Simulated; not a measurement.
# Levels of theory for the phonons of MgV2O6 (C2/m), part 3 of 3

Aim: how much do the phonons of MgV2O6 (C2/m) hang on the functional and the potentials, and what does each cost?

DFT PBEsol, scalar-relativistic, plane waves, PAW (the session's first sound run).

So far. Step 3 (Tight relaxation): The largest force component left is 0.84 meV/Å and the pressure is 0.001 GPa, within the tolerances set. The cell now holds 11.01 Å³/atom. Step 4 (Phonons at this level, level PBEsol, PAW): Acoustic zeros apart, the lowest mode solved is real, 156 cm⁻¹.

### 5. Relaxation at the next level

LDA is the simplest rung. It overbinds, so a smaller cell is to be expected. The cell is relaxed at this level first, starting from the base cell; the level goes from PBEsol, PAW to LDA, PAW.

This step: DFT LDA, scalar-relativistic, plane waves, PAW.

input.yaml reads:

```yaml
crystal:
  lattice:
    - [4.6380671956, -1.7302833253, -0.0433747325]
    - [4.6380671956, 1.7302833253, -0.0433747325]
    - [-2.554101788, 0.0, 6.2001304072]
  atoms:
    - { symbol: Mg, position: [0.0, 0.0, 0.0] }
    - { symbol: V, position: [0.8100397551, 0.8100397551, 0.3479242358] }
    - { symbol: V, position: [0.1899602449, 0.1899602449, 0.6520757642] }
    - { symbol: O, position: [0.9657396105, 0.9657396105, 0.2819822449] }
    - { symbol: O, position: [0.0342603895, 0.0342603895, 0.7180177551] }
    - { symbol: O, position: [0.6909377586, 0.6909377586, 0.5620434878] }
    - { symbol: O, position: [0.3090622414, 0.3090622414, 0.4379565122] }
    - { symbol: O, position: [0.6534995088, 0.6534995088, 0.1140692227] }
    - { symbol: O, position: [0.3465004912, 0.3465004912, 0.8859307773] }
kpoints:
  mp_grid: { grid: [8, 8, 4] }
hamiltonian:
  xc: lda
scf:
  occupations: { method: fixed }
output:
  forces: true
  stress: true
  eigenvalues: true
relax:
  adjacent_minimum: "off"
  f_tol: 0.001
  max_steps: 60
  cell: { stress_tol: 0.01 }
```

Command:

```bash
> dft run input.yaml --threads 16 --pin off --max-ram 61440MiB --backend cuda --events-out ev --progress --plain --runs-dir out
```

Numbers of over 12 decimals in the logs are rounded to 6 here.

The program printed:

```text
[...]
GPU FFT provider: cuFFT
GPU libraries: cuBLAS 13.8.1, cuFFT 12.4.0, cuSOLVER 12.3.2
[...]
Crystal: 9 atoms, lattice volume = 99.131 Å³
Basis set: ecut = 420 eV, 1951 PW (Γ)
Bands: 45, of which v1, the nominal top of the filled ones, is band 36 counted from 1 (35 counted from 0)
Symmetry: 4 space group operations
[...]
k-points: 78 of 256
[...]
- { symbol: V, position: [0.815084, 0.815084, 0.354167] }
    - { symbol: V, position: [0.184916, 0.184916, 0.645833] }
    - { symbol: O, position: [0.973792, 0.973792, 0.289116] }
    - { symbol: O, position: [0.026208, 0.026208, 0.710884] }
    - { symbol: O, position: [0.690148, 0.690148, 0.561026] }
    - { symbol: O, position: [0.309852, 0.309852, 0.438974] }
    - { symbol: O, position: [0.655034, 0.655034, 0.111430] }
    - { symbol: O, position: [0.344966, 0.344966, 0.888570] }
[key lines of the parts left out:]
SCF converged after 7 iterations
Free energy (F): -10961.357891 eV
Fermi energy:    6.618773 eV
P = ⅓ Tr σ = -0.0026 GPa (-0.026 kbar)
```

Wall time 13 s (1 × NVIDIA GB200 with 16 threads of Arm Neoverse V2, shared host); peak memory 1.1 GiB; 43 s of CPU time.

Step by step:

| step | energy less that of the first step (eV) | largest force component (eV/Å) | pressure (GPa) | volume (Å³) |
| --- | --- | --- | --- | --- |
| 1 | 0.0000 | 0.2382 | -5.62 | 99.13 |
| 2 | -0.0676 | 0.1206 | -1.92 | 96.63 |
| 3 | -0.0907 | 0.1184 | 0.49 | 94.88 |
| 4 | -0.0938 | 0.0873 | 0.46 | 94.73 |
| 5 | -0.0988 | 0.0570 | 0.19 | 94.43 |
| 6 | -0.0991 | 0.0390 | 0.20 | 94.41 |
| 7 | -0.0977 | 0.0587 | -0.12 | 94.65 |
| 8 | -0.0981 | 0.0069 | -0.02 | 94.63 |
| 9 | -0.0983 | 0.0058 | 0.01 | 94.59 |
| 10 | -0.0983 | 0.0004 | 0.00 | 94.60 |
| 11* | -0.0767 | 0.0011 | -0.40 | 94.60 |
| 12 | -0.0797 | 0.0078 | 0.06 | 94.22 |
| 13 | -0.0796 | 0.0041 | -0.02 | 94.24 |
| 14 | -0.0796 | 0.0011 | 0.00 | 94.23 |
| 15 | -0.0796 | 0.0004 | 0.00 | 94.23 |
| 16* | -0.0774 | 0.0005 | -0.02 | 94.23 |
| 17 | -0.0776 | 0.0020 | 0.00 | 94.21 |
| 18 | -0.0776 | 0.0004 | 0.00 | 94.21 |
| 19* | -0.0774 | 0.0004 | 0.00 | 94.21 |

Relaxation steps marked * repeat the geometry before them on a plane-wave basis chosen anew for their cell, so energy and pressure can jump there.

Forces are held to the 4 operations that the run works with; a distortion that breaks them can't arise in this run.

| cell as run | before | after | change |
| --- | --- | --- | --- |
| a (Å) | 4.950 | 4.884 | -1.3 % |
| b (Å) | 4.950 | 4.884 | -1.3 % |
| c (Å) | 6.706 | 6.548 | -2.3 % |
| α (°) | 111.40 | 112.45 | +0.9 % |
| β (°) | 111.40 | 112.45 | +0.9 % |
| γ (°) | 40.92 | 41.35 | +1.1 % |
| volume (Å³/atom) | 11.01 | 10.47 | -5.0 % |

The atoms that moved most (Å, as changes of fractional coordinates times the final cell):

| atom | dx | dy | dz | length |
| --- | --- | --- | --- | --- |
| O4 | 0.055 | 0.000 | 0.042 | 0.069 |
| O5 | -0.055 | 0.000 | -0.042 | 0.069 |
| V2 | 0.030 | 0.000 | 0.037 | 0.048 |
| V3 | -0.030 | 0.000 | -0.037 | 0.048 |
| O9 | -0.021 | 0.000 | 0.016 | 0.026 |
| O8 | 0.021 | 0.000 | -0.016 | 0.026 |
| O7 | 0.005 | 0.000 | 0.006 | 0.008 |
| O6 | -0.005 | 0.000 | -0.006 | 0.008 |

Final coordinates:

```cif
data_structure
_symmetry_space_group_name_H-M 'P 1'
_symmetry_Int_Tables_number 1
_cell_length_a 4.8841
_cell_length_b 4.8841
_cell_length_c 6.5484
_cell_angle_alpha 112.454
_cell_angle_beta 112.454
_cell_angle_gamma 41.349
_cell_volume 94.21
loop_
_atom_site_label
_atom_site_type_symbol
_atom_site_fract_x
_atom_site_fract_y
_atom_site_fract_z
_atom_site_occupancy
Mg1 Mg 0.00000 0.00000 0.00000 1
V2 V 0.81508 0.81508 0.35417 1
V3 V 0.18492 0.18492 0.64583 1
O4 O 0.97379 0.97379 0.28912 1
O5 O 0.02621 0.02621 0.71088 1
O6 O 0.69015 0.69015 0.56103 1
O7 O 0.30985 0.30985 0.43897 1
O8 O 0.65503 0.65503 0.11143 1
O9 O 0.34497 0.34497 0.88857 1
```

This step gave:

```yaml
pressure: -0.002570 GPa
gap_on_the_k_mesh: 2.562 eV
volume_per_atom: 10.47 Å³
direct_gap_on_mesh: 2.596 eV
```

The volume is 10.47 Å³/atom, -5.0 % against the base level.

### 6. Phonons at this level, level LDA, PAW

Phonons at this level's own cell.

input.yaml reads:

```yaml
crystal:
  lattice:
    - [4.5688233872, -1.7243664836, -0.0806069489]
    - [4.5688233872, 1.7243664836, -0.0806069489]
    - [-2.5673877979, 0.0, 6.0241628819]
  atoms:
    - { symbol: Mg, position: [0.0, 0.0, 0.0] }
    - { symbol: V, position: [0.8150836927, 0.8150836927, 0.3541666615] }
    - { symbol: V, position: [0.1849163073, 0.1849163073, 0.6458333385] }
    - { symbol: O, position: [0.973791626, 0.973791626, 0.2891158298] }
    - { symbol: O, position: [0.026208374, 0.026208374, 0.7108841702] }
    - { symbol: O, position: [0.6901484769, 0.6901484769, 0.5610255849] }
    - { symbol: O, position: [0.3098515231, 0.3098515231, 0.4389744151] }
    - { symbol: O, position: [0.6550335139, 0.6550335139, 0.1114297567] }
    - { symbol: O, position: [0.3449664861, 0.3449664861, 0.8885702433] }
kpoints:
  mp_grid: { grid: [8, 8, 4] }
hamiltonian:
  xc: lda
scf:
  occupations: { method: fixed }
output:
  eigenvalues: true
phonons:
  method: dfpt
  dielectric: true
  rigid_motions: translations
  raman: true
```

The program printed:

```text
[...]
GPU FFT provider: cuFFT
GPU libraries: cuBLAS 13.8.1, cuFFT 12.4.0, cuSOLVER 12.3.2
[...]
Crystal: 9 atoms, lattice volume = 94.207 Å³
Basis set: ecut = 420 eV, 1837 PW (Γ), exchange–correlation on 72×72×90 points (8 copies of the dense FFT grid, shifted against one another)
Bands: 45, of which v1, the nominal top of the filled ones, is band 36 counted from 1 (35 counted from 0)
[...]
544.04      1           116.5794                 0.0000               —
        550.12      1             9.0732                 0.0000               —
        729.77      1             0.0000               867.2410           0.750
        830.52      1            61.3405                 0.0000               —
        845.86      1             0.0000               297.5689           0.286
        929.03      1             0.0000              2795.4819           0.027
        951.42      1            37.3992                 0.0000               —
[key lines of the parts left out:]
SCF converged after 13 iterations
Free energy (F): -10961.357893 eV
Fermi energy:    6.618774 eV
```

Elapsed: 36 s, on 1 × NVIDIA GB200 with 16 threads; peak memory 4.5 GiB.

This step gave:

```
sum-rule residual before enforcement                    : 8.76e-5 eV/Å²
miss of the charge sum rule                             : 0.006697 e
estimated error of the dielectric tensor                : 0.02564
estimated error of the Born charges                     : 0.02761 e
highest optical mode at the zone centre (no LO-TO term) : 929.0 cm⁻¹
lowest optical zone-centre mode                         : 177.5 cm⁻¹
mean high-frequency dielectric constant                 : 5.614
largest Born charge (third of the trace)                : 5.323 e
mean static dielectric constant                         : 20.15
top of the zone-centre spectrum with the field          : 977.4 cm⁻¹
```

Without the LO-TO term. Patterns of degenerate modes are one choice out of their space. Modes at Γ, with each element's share of the kinetic energy:

| mode | frequency (cm⁻¹) | symmetry | Mg % | V % | O % |
| --- | --- | --- | --- | --- | --- |
| 1 | 0.0 | acoustic | 11 | 46 | 43 |
| 2 | 0.0 | acoustic | 11 | 46 | 43 |
| 3 | 0.0 | acoustic | 11 | 46 | 43 |
| 4 | 177.5 | Au | 75 | 17 | 8 |
| 5 | 177.9 | Bg | 0 | 84 | 16 |
| 6 | 183.2 | Ag | 0 | 59 | 41 |
| 7 | 196.9 | Bu | 60 | 2 | 37 |
| 8 | 225.4 | Bu | 30 | 9 | 60 |
| 9 | 226.3 | Ag | 0 | 25 | 75 |
| 10 | 269.8 | Bg | 0 | 1 | 99 |
| 11 | 292.5 | Au | 4 | 26 | 70 |
| 12 | 295.9 | Bu | 17 | 8 | 75 |
| 13 | 299.9 | Ag | 0 | 16 | 84 |
| 14 | 301.8 | Bg | 0 | 12 | 88 |
| 15 | 324.1 | Au | 10 | 1 | 89 |
| 16 | 353.4 | Ag | 0 | 35 | 65 |
| 17 | 377.0 | Bu | 19 | 19 | 61 |
| 18 | 441.8 | Bu | 44 | 1 | 55 |
| 19 | 456.1 | Ag | 0 | 10 | 90 |
| 20 | 507.5 | Ag | 0 | 10 | 90 |
| 21 | 529.4 | Bu | 7 | 28 | 65 |
| 22 | 544.0 | Au | 0 | 11 | 89 |
| 23 | 729.8 | Bg | 0 | 4 | 96 |
| 24 | 807.0 | Bu | 0 | 25 | 75 |
| 25 | 845.9 | Ag | 0 | 28 | 72 |
| 26 | 873.0 | Bu | 0 | 15 | 85 |
| 27 | 929.0 | Ag | 0 | 16 | 84 |

The highest optical mode at the zone centre (no LO-TO term) is 929.0 cm⁻¹, +0.7 cm⁻¹ against the base run, at a volume -5.0 % from the base. Acoustic zeros apart, the lowest mode solved is real, 177 cm⁻¹.

### 7. Summary of results

```yaml
highest_optical_mode_at_the_zone_centre_no_lo_to_term_pbesol_paw: 928 cm⁻¹
highest_optical_mode_at_the_zone_centre_no_lo_to_term_lda_paw: 929 cm⁻¹
```

What this shows: Across the rungs the highest optical mode at the zone centre (no LO-TO term) spans 928 cm⁻¹ (PBEsol, PAW) to 929 cm⁻¹ (LDA, PAW), a spread of 0.1 % of the base value, while the cell spans 10.47 (LDA, PAW) to 11.01 Å³/atom (PBEsol, PAW). The lowest optical mode at Γ spans 156 cm⁻¹ (PBEsol, PAW) to 177 cm⁻¹ (LDA, PAW). These are harmonic frequencies at zero temperature: anharmonic shifts, linewidths and thermal expansion are left out.

[Logs are printed without paths, hosts, clocks, repeated set-up lines and the standing remarks that a program may print on its own settings, such as how far it seeks lower states.]

[Hosts, paths, dates, database ids (printed as entryN), source tags and the programs' standing remarks are cut or masked in the printed files.]
